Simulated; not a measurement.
# AlPO4 (P3_121): B_P, q = −2, part 2 of 2

Wanted: the geometry of B_P at charge −2 in AlPO4 (P3_121), and the states that it brings. We take a cell of 72 host atoms with 1 P taken out and 1 B put in.

Plane-wave PAW DFT, PBEsol; relaxation and single points of a defect supercell at fixed charge in a uniform background.

So far: Starting point; Relaxation, PBEsol.

### 3. Single point

Level of this step: plane-wave PAW DFT, PBEsol; single point of a charged defect supercell on the structure relaxed with PBEsol.

Defect states can disperse in a cell of this size, so the energy is taken again at a 2×2×2 shifted mesh, on the relaxed structure. This run also reports how far each state near the gap is spread.

The sampling is now a 2×2×2 shifted mesh.

The input, qm2.point/input.yaml:

```yaml
crystal:
  checkpoint: "../qm2.relax.run"
  host: checkpoint
total_charge: -2
basis:
  ecutwfc: 420
  xc_grid: 2
hamiltonian:
  xc: pbesol
kpoints:
  mp_grid: { grid: [2, 2, 2], shift: [0.5, 0.5, 0.5] }
scf:
  occupations: { method: fermi_dirac, width: 0.01 }
  max_iter: 80
output:
  forces: true
  eigenvalues: true
  charged_corrections:
    epsilon: [2.41, 2.41, 2.45]
    static_epsilon: 4.71
    defect_position: [0.26634, 0.26634, 0.5]
  eigenstates: { localisation: true }
  populations: true
checkpoint:
  read: "../qm2.relax.run"
  write: "../qm2.point.run"
  compress: false
  write_wavefunctions: false
  write_every: 100000
```

The run is started by

```
$ dft run input.yaml --threads 4 --pin off --max-ram 7536MiB --backend cpu --events-out ev --progress --plain --runs-dir out
```

Numbers of over 12 decimals in the logs are rounded to 6 here.

Log:

```text
[...]
crystal.checkpoint: the structure is that of <dir>, a `relax` run, at its step 9: its result, under pbesol at a charge of -2 e; 72 atoms read, 0 with a starting moment; crystal.structure_sha256 for this input is
[...]
Crystal: 72 atoms, lattice volume = 946.487 Å³
Basis set: ecut = 420 eV, 18493 PW (Γ), exchange–correlation on 144×144×150 points (8 copies of the dense FFT grid, shifted against one another)
Bands: 264, of which v1, the nominal top of the filled ones, is band 192 counted from 1 (191 counted from 0)
Symmetry: 1 space group operations
[...]
k-points: 4 of 8 (time reversal used)
[...]
Stability of the state it starts from, as read at its close in the unpolarized treatment: not read negative (Ritz values of 1 − χ₀K, real part plus size of imaginary part, from 1.0 to 1.2, by its mixing steps under no symmetry)
[...]
iter 1 solved again at ethr=2.33e-7 eV; its pass at ethr=3.10e-3 eV (dr2=8.93e-4 eV) is discarded
[...]
SCF iter   5: F=-41566.432250 eV  HF=-41566.432250 eV  |F-HF|=1.16e-8  |Δ(HF+E_count)|=   7.92e-8  Δρ=2.01e-6  dr2=3.37e-8  ethr=2.60e-11  ⟨swp⟩=8.2  Hψ=4086  notcnv=0
SCF 1 converged in 5 iterations: F = -41566.432250 eV  dr2 = 3.37e-8
[...]
SCF converged after 5 iterations
Free energy (F): -41566.432250 eV
[...]
Internal energy: -41566.432250 eV  (E = F + TS)
E sigma→0 (E₀):  -41566.432250 eV
Fermi energy:    6.060406 eV
[...]
--- Forces (eV/Å), atoms counted from 1 ---
  atom   1  Al     0.00081029    -0.00125085     0.00041548
  atom   2  Al     0.00086768    -0.00148452     0.00256225
  [... 3 atoms left out ...]
  atom   6  B      0.00258546     0.01147677     0.00359652
  [... 1 atom left out ...]
  atom   8  O     -0.00607458    -0.00240513    -0.00304531
  [... 1 atom left out ...]
  atom  10  O      0.00317445    -0.00456420     0.00442304
  [... 2 atoms left out ...]
  atom  13  O     -0.00453234    -0.00525814     0.00062614
  [... 4 atoms left out ...]
  atom  18  O     -0.00204828    -0.00661935    -0.00255832
  atom  19  Al     0.00041186    -0.00187186     0.00609186
  [... 18 atoms left out ...]
  atom  38  Al    -0.00244459     0.00011322    -0.00737964
  [... 7 atoms left out ...]
  atom  46  O     -0.00030333    -0.00217820    -0.00200816
  [... 26 atoms left out ...]
  max |Σ_I F_I| component: 6.57e-5 eV/Å
--- Charged-cell corrections in eV (Makov–Payne, q = -2.000 e, ε = [2.410, 2.410, 2.450] of the electrons, 4.710 with the ions) ---
[...]
E_corr1          = +3.429954  (monopole, q²α_M/2ε̄L, of the cell on which ε is isotropic)
  F Makov-Payne    = n/a  (the rows are of the electrons' constant alone; dft place-levels tells what screens the charge)
[...]
--- Band table (eV) ---
[...]
[... further k-points left out ...]
--- Löwdin populations: 72 sites ---
  site symbol       q [e]
     0     Al      1.6734
     1     Al      1.6735
  [... 3 atoms left out ...]
     5      B      2.4428
  [... 1 atom left out ...]
     7      O      6.7083
  [... 1 atom left out ...]
     9      O      6.7084
  [... 2 atoms left out ...]
    12      O      6.7180
  [... 4 atoms left out ...]
    17      O      6.7179
    18     Al      1.6747
  [... 18 atoms left out ...]
    37     Al      1.6746
  [... 7 atoms left out ...]
    45      O      6.7845
  [... 26 atoms left out ...]
  spilling = 0.014227 (of n_electrons = 384.000000)
```

The job ended after 57 s (4 threads of Arm Neoverse V2, shared host; peak memory 4.4 GiB).

Under PBEsol at a 2×2×2 shifted mesh the largest force component on this structure is 0.01 eV/Å.

From eigenstates.tsv, first k-point; energies on the run's zero. The participation number counts the atoms that a state is spread over, of 72; bands count from 0.

| spin | band | energy (eV) | occupation | participation | largest share on | share |
| --- | --- | --- | --- | --- | --- | --- |
| both | 186 | 2.783 | 2.00 | 6.5 | O13 | 0.21 |
| both | 187 | 2.953 | 2.00 | 5.5 | O8 | 0.26 |
| both | 188 | 3.302 | 2.00 | 5.4 | O10 | 0.22 |
| both | 189 | 3.861 | 2.00 | 5.0 | O10 | 0.23 |
| both | 190 | 3.993 | 2.00 | 4.8 | O8 | 0.27 |
| both | 191 | 4.254 | 2.00 | 4.2 | O18 | 0.31 |
| both | 192 | 8.249 | 0.00 | 62.4 | O61 | 0.03 |
| both | 193 | 8.901 | 0.00 | 51.9 | O35 | 0.04 |
| both | 194 | 8.957 | 0.00 | 51.2 | O17 | 0.04 |
| both | 195 | 9.143 | 0.00 | 54.1 | O66 | 0.04 |
| both | 196 | 9.565 | 0.00 | 53.5 | O44 | 0.04 |

Under PBEsol at the first k-point of a 2×2×2 shifted mesh, the highest filled state is spread over 4 of 72 atoms, and the lowest empty one, 4.00 eV above it, is spread over 62 of 72 atoms.

Valence electrons by atom (Löwdin), nearest atoms first, with the excess over far atoms of the same element, which can also hold differences between inequivalent host sites (the log counts sites from 0):

| atom | distance from the centre (Å) | electrons | excess |
| --- | --- | --- | --- |
| B6 | 0.05 | 2.443 | - |
| O18 | 1.45 | 6.718 | -0.082 |
| O13 | 1.46 | 6.718 | -0.082 |
| O8 | 1.50 | 6.708 | -0.092 |
| O10 | 1.52 | 6.708 | -0.092 |
| Al2 | 2.85 | 1.673 | 0.051 |
| Al1 | 2.87 | 1.673 | 0.051 |
| Al19 | 2.90 | 1.675 | 0.053 |

From the caveats of place-levels on the PBEsol run of this state at a 2×2×2 shifted mesh, each cut to its opening words:

- charge −2: it parts from the run at its places by a charge that spreads by about 2.1 Å along one vector (1.9 Å or more is wide), by its potential at epsilon [2.41, 2.41, [...]
- charge −2: its alignment with the host at atomic sites is doubtful: the mean over the far sites moves by -0.1347 eV from their farther parts to their nearer, more than [...]
- charge −2: its displacements don't fall off away from the defect: farther atoms stand 0.082 Å off the host's places

### 4. Outcome

- charge: −2
- total moment: none, the run has no spin polarisation
- energy gained in the first finished relaxation of this state as set up: 4.23 eV, from the randomly displaced start
- largest displacement from the ideal sites: 0.26 Å
- neighbours of B6: O 1.48, O 1.48, O 1.48, O 1.48, Al 2.88, Al 2.89, Al 2.89, Al 2.89 Å
- move of B6 off its site: 0.05 Å
- highest filled state at the first k-point: spread over 4 of 72 atoms
- lowest empty state at the first k-point: 4.00 eV above it, spread over 62 of 72 atoms

**Reading.** At charge −2 the cell relaxes by 4.23 eV from its start (a figure that depends in part on that start) in its first finished relaxation; after the last one (PBEsol) atoms stand up to 0.26 Å from the ideal sites; at the first k-point the highest filled state is spread over 4 of 72 atoms and the lowest empty one lies 4.00 eV above it. place-levels (PBEsol) holds charge −2 at 0 μB, and puts (−1/−2) at 3.11 eV above the valence top, with a gap of 5.66 eV. The energy fell by 4.231 eV from the randomly displaced start; against the sites as typed, Al2 ends farthest off, by 0.26 Å, once the mean shift is taken out. Against a neutral run at the same places, place-levels reads the difference in charge as wide (2.14 Å where it is widest against the cell, wide from 1.91 Å); the carrier so read can be that of either run. What this leaves open: PBEsol makes the gap too small and tends to spread out bound carriers.

[Logs are printed without paths, hosts, clocks, repeated set-up lines and the standing remarks that a program may print on its own settings, such as how far it seeks lower states.]

[Hosts, paths, dates, database ids (printed as entryN), source tags and the programs' standing remarks are cut or masked in the printed files.]

[A defect's name tells the site on which it was built; relaxed atoms can leave that site.]

[For some hosts the program warned that the k-mesh of the response run may be too coarse for force constants and the static dielectric constant; such warnings are not shown here.]
